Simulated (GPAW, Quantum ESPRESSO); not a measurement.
Consider Ni3Sn (Fm-3m).

```xyz
4
Lattice="0.0000 2.9900 2.9900 2.9900 0.0000 2.9900 2.9900 2.9900 0.0000" Properties=species:S:1:pos:R:3 pbc="T T T"
Sn    0.0000    0.0000    0.0000
Ni    4.4850    4.4850    4.4850
Ni    1.4950    1.4950    1.4950
Ni    2.9900    2.9900    2.9900
```

Absorber: atom 2, with 3 Sn at 2.59 Å, 3 Ni at 2.59 Å, 1 Sn at 2.59 Å, 1 Ni at 2.59 Å and 6 Ni at 2.99 Å (cube and octahedron, as in bcc, site symmetry -43m). Method: Quantum ESPRESSO XSpectra, LDA, excited-electron core hole (neutral cell), 16-atom cell with 6.0 Å between holes, 4×4×4 k points, dipole transitions, Lorentzian half width 0.72 eV.

Q: What does the Ni K edge look like?

Main maxima up to 30 eV above the zero (height): 7.3 eV (0.99), 9.2 eV (1.15), 15.0 eV (1.95) and 24.1 eV (1.45). A K edge sees empty p states, which here mix into the lowest empty bands, so that weight starts at the zero. The total-energy difference is 8343.80 eV. One term is added: -28.76 eV, since the hole is spin-paired here and a spin-polarised one costs that much less in the free atom (computed apart). The photon energy is then 8315.04 eV. The tabulated edge of the element is 8333 eV. The functional leaves an error in such absolute values: in the free atom LDA prices this hole 17.6 eV below PBE (computed apart), and PBE is itself good to a few eV.

The Ni K spectrum (energy from the energy zero of the input (xe0, at the border of filled and empty states); intensity scaled to a mean of 1 over the first 20 eV; the points at xe0, where the cut of filled states can leave a spike, are interpolated):

```
E (eV)  intensity
  -2.0       0.07
  -1.5       0.08
  -1.0       0.10
  -0.5       0.15
   0.0       0.22
   0.5       0.28
   1.0       0.32
   1.5       0.35
   2.0       0.36
   2.5       0.37
   3.0       0.44
   3.5       0.52
   4.0       0.60
   4.5       0.67
   5.0       0.76
   5.5       0.81
   6.0       0.82
   6.5       0.86
   7.0       0.97
   7.5       0.96
   8.0       0.91
   8.5       0.99
   9.0       1.12
   9.5       1.14
  10.0       1.05
  10.5       0.98
  11.0       1.09
  11.5       1.27
  12.0       1.34
  12.5       1.37
  13.0       1.36
  13.5       1.41
  14.0       1.59
  14.5       1.85
  15.0       1.94
  15.5       1.76
  16.0       1.50
  16.5       1.32
  17.0       1.24
  17.5       1.18
  18.0       1.08
  18.5       0.97
  19.0       0.95
  19.5       0.97
  20.0       0.98
  20.5       0.99
  21.0       1.01
  21.5       1.02
  22.0       1.01
  22.5       1.05
  23.0       1.18
  23.5       1.33
  24.0       1.44
  24.5       1.37
  25.0       1.20
  25.5       1.10
  26.0       1.07
  26.5       1.03
  27.0       1.03
  27.5       1.04
  28.0       1.08
  28.5       1.24
  29.0       1.43
  29.5       1.52
  30.0       1.52
  30.5       1.55
  31.0       1.70
  31.5       1.77
  32.0       1.69
```

XSpectra leaves a spike where filled states are cut (about half a line width round xe0); it is interpolated away in tables and plots. Quadrupole 1s→3d transitions, which feed the pre-edge, are not in the dipole spectrum. The crystal has 2 inequivalent Ni sites and not all are shown here, while a measurement adds them all. The starting moments shrank to 0.00 μB or less, so this is hardly a magnetic state. The holes are only 6.0 Å apart, so the shape is probably not converged with cell size; no larger cell was run here. Lifetime broadening is put in by hand, and intensities beyond about 20 eV depend on it and on the partial waves. The structure is a published determination, not relaxed.

Wall times of the underlying runs (Ni3Sn, cutoff 47 Ry), all on 4 MPI ranks of Arm Neoverse V2, shared host:

| program | run | level | atoms | k-mesh | core hole | wall time |
| --- | --- | --- | --- | --- | --- | --- |
| Quantum ESPRESSO's pw.x | SCF | LDA, spin-polarised | 4 | 8×8×8 | – | 23 s |
| Quantum ESPRESSO's pw.x | SCF | LDA, spin-polarised | 16 | 4×4×4 | XCH | 3.2 min |
| Quantum ESPRESSO's xspectra.x | absorption spectrum | LDA | 16 | 4×4×4 | XCH | 1.9 min |

Each time is that of one step. Some steps read the files of earlier runs, which need not all be listed here.

[Banner, clock and machine lines of the logs are left out without a mark of their own.]

[Logs are printed without paths, hosts, clocks, repeated set-up lines and the standing remarks that a program may print on its own settings, such as how far it seeks lower states.]

[Hosts, paths, dates, database ids (printed as entryN), source tags and the programs' standing remarks are cut or masked in the printed files.]

[Lists of maxima count a maximum above −3 eV only where it reaches 4 % of the highest in the window and stands out from its surroundings by 2 % of it (1.5 % where it reaches 55 %); shoulders and weaker maxima are passed over, and of the rest the first, up to two pre-edge ones and the few strongest are named.]

[This study's Quantum ESPRESSO runs used version 7.5.]
